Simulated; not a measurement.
# SrC2 (I4/mmm): phonon inputs changed, part 3 of 3

Aim: a phonon run on SrC2 (I4/mmm) at the usual settings, then tests of other inputs against it.

DFT LDA, scalar-relativistic, plane waves, PAW.

So far, highest frequency on the path or at a solved wavevector (cm⁻¹): step 3 (response at finite wavevector) 1898; step 5 (test: Fermi-Dirac smearing 0.25 eV) 1897; step 6 (test: response accuracy low) 1898.

### 7. Test: a typed displacement of 0.002 Å

The change under test: a typed displacement of 0.002 Å. A short step drowns in force noise and a long one picks up anharmonic terms. Against the base run the input also has finite displacements, to which this key belongs, in place of linear response, in a 2×2×2 supercell and no typed dielectric and Born tensors.

input.yaml reads:

```yaml
crystal:
  lattice:
    - [-1.9957096244, 1.9957096244, 3.3421580975]
    - [1.9957096244, -1.9957096244, 3.3421580975]
    - [1.9957096244, 1.9957096244, -3.3421580975]
  atoms:
    - { symbol: Sr, position: [0.0, 0.0, 0.0] }
    - { symbol: C, position: [0.4063730015, 0.4063730015, 0.0] }
    - { symbol: C, position: [0.5936269985, 0.5936269985, 0.0] }
kpoints:
  mp_grid: { grid: [12, 12, 12] }
hamiltonian:
  xc: lda
scf:
  occupations: { method: fixed }
output:
  eigenvalues: true
phonons:
  method: fd
  supercell: [2, 2, 2]
  temperatures: { t_max: 1000, t_step: 50 }
  qpath:
    path:
      - [[0.0, 0.0, 0.0], [0.0, 0.0, 0.5], [0.25, 0.25, 0.25], [0.0, 0.5, 0.0], [0.0, 0.0, 0.0], [0.5, 0.5, -0.5], [0.33914166, 0.66085834, -0.33914166]]
      - [[-0.33914166, 0.33914166, 0.33914166], [0.0, 0.0, 0.0]]
      - [[0.0, 0.0, 0.5], [-0.17828333, 0.17828333, 0.5]]
      - [[0.5, 0.5, -0.17828333], [0.5, 0.5, -0.5]]
    npoints: 10
  amplitude: 0.002
```

Run with:

```console
$ dft run input.yaml --threads 4 --pin off --max-ram 7168MiB --backend cpu --events-out ev --progress --plain --runs-dir out
```

Numbers of over 12 decimals in the logs are rounded to 6 here.

The program printed:

```text
[...]
Crystal: 24 atoms, lattice volume = 425.963 Å³
Basis set: ecut = 420 eV, 8371 PW (Γ)
Bands: 96, of which v1, the nominal top of the filled ones, is band 72 counted from 1 (71 counted from 0)
Symmetry: 128 space group operations
k-points: 30 of 216
[...]
SCF iter   1: F=—  HF=-31439.539341 eV  |F-HF|=—  |Δ(HF+E_count)|=         —  Δρ=7.58e-8  dr2=3.88e-11  ethr=1.00e-12  ⟨swp⟩=3.0  Hψ=7085  notcnv=0
[...]
SCF iter   2: F=-31439.539341 eV  HF=-31439.539341 eV  |F-HF|=7.28e-12  |Δ(HF+E_count)|=  1.09e-11  Δρ=2.15e-8  dr2=2.62e-12  ethr=1.00e-12  ⟨swp⟩=5.0  Hψ=8764  notcnv=0
SCF 1 converged in 2 iterations: F = -31439.539341 eV  dr2 = 2.62e-12
[...]
Crystal: 3 atoms, lattice volume = 53.245 Å³
Basis set: ecut = 420 eV, 1039 PW (Γ), exchange–correlation on 60×60×60 points (8 copies of the dense FFT grid, shifted against one another)
Bands: 13, of which v1, the nominal top of the filled ones, is band 9 counted from 1 (8 counted from 0)
Symmetry: 16 space group operations
k-points: 476 of 1728 (irreducible under 2 space group operations, time reversal used)
[...]
SCF iter   6: F=-3929.942418 eV  HF=-3929.942418 eV  |F-HF|=5.91e-11  |Δ(HF+E_count)|=  5.05e-11  Δρ=3.21e-7  dr2=7.21e-11  ethr=1.00e-12  ⟨swp⟩=6.4  Hψ=29847  notcnv=0
SCF 2 converged in 6 iterations: F = -3929.942418 eV  dr2 = 7.21e-11
[...]
Symmetry: 2 space group operations
k-points: 68 of 216 (time reversal used)
[...]
SCF iter   8: F=-31439.539330 eV  HF=-31439.539330 eV  |F-HF|=7.28e-12  |Δ(HF+E_count)|=  3.64e-12  Δρ=2.45e-8  dr2=3.08e-12  ethr=1.00e-12  ⟨swp⟩=7.0  Hψ=29859  notcnv=0
SCF 3 converged in 8 iterations: F = -31439.539330 eV  dr2 = 3.08e-12
Symmetry: 8 space group operations
k-points: 30 of 216 (time reversal used)
[...]
SCF iter   9: F=-31439.539179 eV  HF=-31439.539179 eV  |F-HF|=1.46e-11  |Δ(HF+E_count)|=  3.64e-12  Δρ=2.61e-8  dr2=2.89e-12  ethr=1.00e-12  ⟨swp⟩=6.0  Hψ=13645  notcnv=0
SCF 4 converged in 9 iterations: F = -31439.539179 eV  dr2 = 2.89e-12
[...]
SCF iter   5: F=-31439.539180 eV  HF=-31439.539180 eV  |F-HF|=0.00e0  |Δ(HF+E_count)|=  7.28e-12  Δρ=2.74e-8  dr2=1.36e-12  ethr=1.00e-12  ⟨swp⟩=7.0  Hψ=12355  notcnv=0
SCF 5 converged in 5 iterations: F = -31439.539180 eV  dr2 = 1.36e-12
[...]
SCF iter   9: F=-31439.539337 eV  HF=-31439.539337 eV  |F-HF|=3.64e-12  |Δ(HF+E_count)|=    0.00e0  Δρ=9.98e-9  dr2=4.15e-13  ethr=1.00e-12  ⟨swp⟩=6.3  Hψ=26966  notcnv=0
SCF 6 converged in 9 iterations: F = -31439.539337 eV  dr2 = 4.15e-13
[...]
SCF converged after 2 iterations
Free energy (F): -31439.539341 eV
[...]
Internal energy: -31439.539341 eV  (E = F + TS)
E sigma→0 (E₀):  -31439.539341 eV
Fermi energy:    5.107371 eV
[...]
--- Band table (eV; the first three rows and the last of 30) ---
  k-point 0: bands = [... 68 lower, 4.7512, 4.7512, 4.7512, 5.0781, 6.3833, 6.3833, 8.2331, 8.4347, ... 20 higher]
  k-point 1: bands = [... 68 lower, 4.7780, 4.7780, 4.7780, 5.0343, 6.4809, 6.7565, 8.2263, 8.5556, ... 20 higher]
  k-point 2: bands = [... 68 lower, 4.8389, 4.8389, 4.8389, 4.9090, 6.7654, 7.7306, 7.7418, 9.1447, ... 20 higher]
  k-point 29: bands = [... 68 lower, 4.8466, 4.8466, 4.9847, 4.9847, 8.2891, 8.2891, 8.2891, 8.2891, ... 20 higher]
--- Phonons: 4 displaced members + reference (amplitude 0.002 Å, Σ member SCF iterations 31) ---
  symmetry images taken by strict's conditions (phonons.symmetry_images: auto; settled by a core's charge or kinetic-energy density on sites where symmetry forbids the force that would show it, while other sites can bear one)
  ASR residual: 1.951e-3 → 0.000e0 eV/Å²; symmetrization residual: 1.484e-4 eV/Å²
  largest component of a force at the reference: 5.7e-6 eV/Å
  ASR residual per site (eV/Å²): 6.43e-4 1.95e-3 1.95e-3
  Γ frequencies (cm⁻¹): 0.00 0.00 0.00 206.76 206.76 244.96 244.96 253.74 1891.64
[...]
ε∞ (high-frequency dielectric tensor):
        3.556685     0.000000     0.000000
        0.000000     3.556685     0.000000
        0.000000     0.000000     4.325395
[...]
Born effective charges Z* (e; rows j = field, columns β = displacement):
    site 0:
         2.43738    0.00000    0.00000
         0.00000    2.43738    0.00000
        -0.00000    0.00000    2.15173
    site 1:
        -1.21869    0.00000    0.00000
        -0.00000   -1.21869   -0.00000
         0.00000    0.00000   -1.07586
    site 2:
        -1.21869    0.00000   -0.00000
         0.00000   -1.21869   -0.00000
        -0.00000    0.00000   -1.07586
  Z* charge neutrality: 1.083e-5 e pre-enforcement
[...]
optical modes at Γ without the LO–TO term, one row a degenerate level:
      ω (cm⁻¹)  modes    IR ((D/Å)²/amu)
        206.76      2            14.5397
        244.96      2             0.0000
        253.74      1             5.6657
       1891.64      1             0.0000
  optical modes at Γ + LO–TO along q̂ = [1.0000, 0.0000, 0.0000]:
      ω (cm⁻¹)  modes    IR ((D/Å)²/amu)
        206.76      1             7.2698
        244.96      2             0.0000
        253.74      1             5.6657
        353.02      1             7.2698
       1891.64      1             0.0000
  optical modes at Γ + LO–TO along q̂ = [0.0000, 1.0000, 0.0000]:
      ω (cm⁻¹)  modes    IR ((D/Å)²/amu)
        206.76      1             7.2698
        244.96      2             0.0000
        253.74      1             5.6657
        353.02      1             7.2698
       1891.64      1             0.0000
  optical modes at Γ + LO–TO along q̂ = [0.0000, 0.0000, 1.0000]:
      ω (cm⁻¹)  modes    IR ((D/Å)²/amu)
        206.76      2            14.5397
        244.96      2             0.0000
        341.84      1             5.6657
       1891.64      1             0.0000
[...]
```

Elapsed: 3.4 min, on 4 threads of Arm Neoverse V1, shared host; peak memory 3 GiB; 13 min of CPU time.

This step gave:

```yaml
atoms_in_the_supercell: 24
sum_rule_residual_before_enforcement: 0.001951 eV/Å²
miss_of_the_charge_sum_rule: 1.08e-5 e
```

Without the LO-TO term. Patterns of degenerate modes are one choice out of their space. Modes at Γ, with each element's share of the kinetic energy:

```tsv
mode	frequency (cm⁻¹)	symmetry	Sr %	C %
1	0.0	acoustic	78	22
2	0.0	acoustic	78	22
3	0.0	acoustic	78	22
4	206.8	Eu	22	78
5	206.8	Eu	22	78
6	245.0	Eg	0	100
7	245.0	Eg	0	100
8	253.7	A2u	22	78
9	1891.6	A1g	0	100
```

With finite displacements and a typed displacement of 0.002 Å in place of linear response, the modes at Γ move by less than 0.1 cm⁻¹.

### 8. What came out

```yaml
highest_optical_mode_at_the_zone_centre_no_lo_to_term_base: 1892 cm⁻¹
lowest_optical_zone_centre_mode_base: 207 cm⁻¹
highest_optical_mode_at_the_zone_centre_no_lo_to_term_fermi_dirac_smearing_0p25_ev: 1889 cm⁻¹
lowest_optical_zone_centre_mode_fermi_dirac_smearing_0p25_ev: 208 cm⁻¹
highest_optical_mode_at_the_zone_centre_no_lo_to_term_response_accuracy_low: 1892 cm⁻¹
lowest_optical_zone_centre_mode_response_accuracy_low: 207 cm⁻¹
highest_optical_mode_at_the_zone_centre_no_lo_to_term_a_typed_displacement_of_0p002_a: 1892 cm⁻¹
lowest_optical_zone_centre_mode_a_typed_displacement_of_0p002_a: 207 cm⁻¹
```

**Reading.** Of the tests that ran, the largest move (394.1 cm⁻¹) comes with a larger cell. With a larger cell the modes on the same q mesh, paired by rank, move by up to 394.1 cm⁻¹, and the result is not to be trusted. With Fermi-Dirac smearing 0.25 eV the modes on the same q mesh, paired by rank, move by up to 12.9 cm⁻¹. With response accuracy low the modes on the same q mesh, paired by rank, move by less than 0.1 cm⁻¹. With finite displacements and a typed displacement of 0.002 Å in place of linear response, the modes at Γ move by less than 0.1 cm⁻¹. The base run itself has imaginary modes: it ran to its end, but the structure is not a minimum. The q mesh stands for a supercell only 8.0 Å across, so branches between the solved wavevectors are rough. The program warns that the interpolation holds no quadrupole term, so branches close to Γ can be off in this crystal. These are harmonic frequencies at zero temperature: anharmonic shifts, linewidths and thermal expansion are left out.

[Logs are printed without paths, hosts, clocks, repeated set-up lines and the standing remarks that a program may print on its own settings, such as how far it seeks lower states.]

[Hosts, paths, dates, database ids (printed as entryN), source tags and the programs' standing remarks are cut or masked in the printed files.]
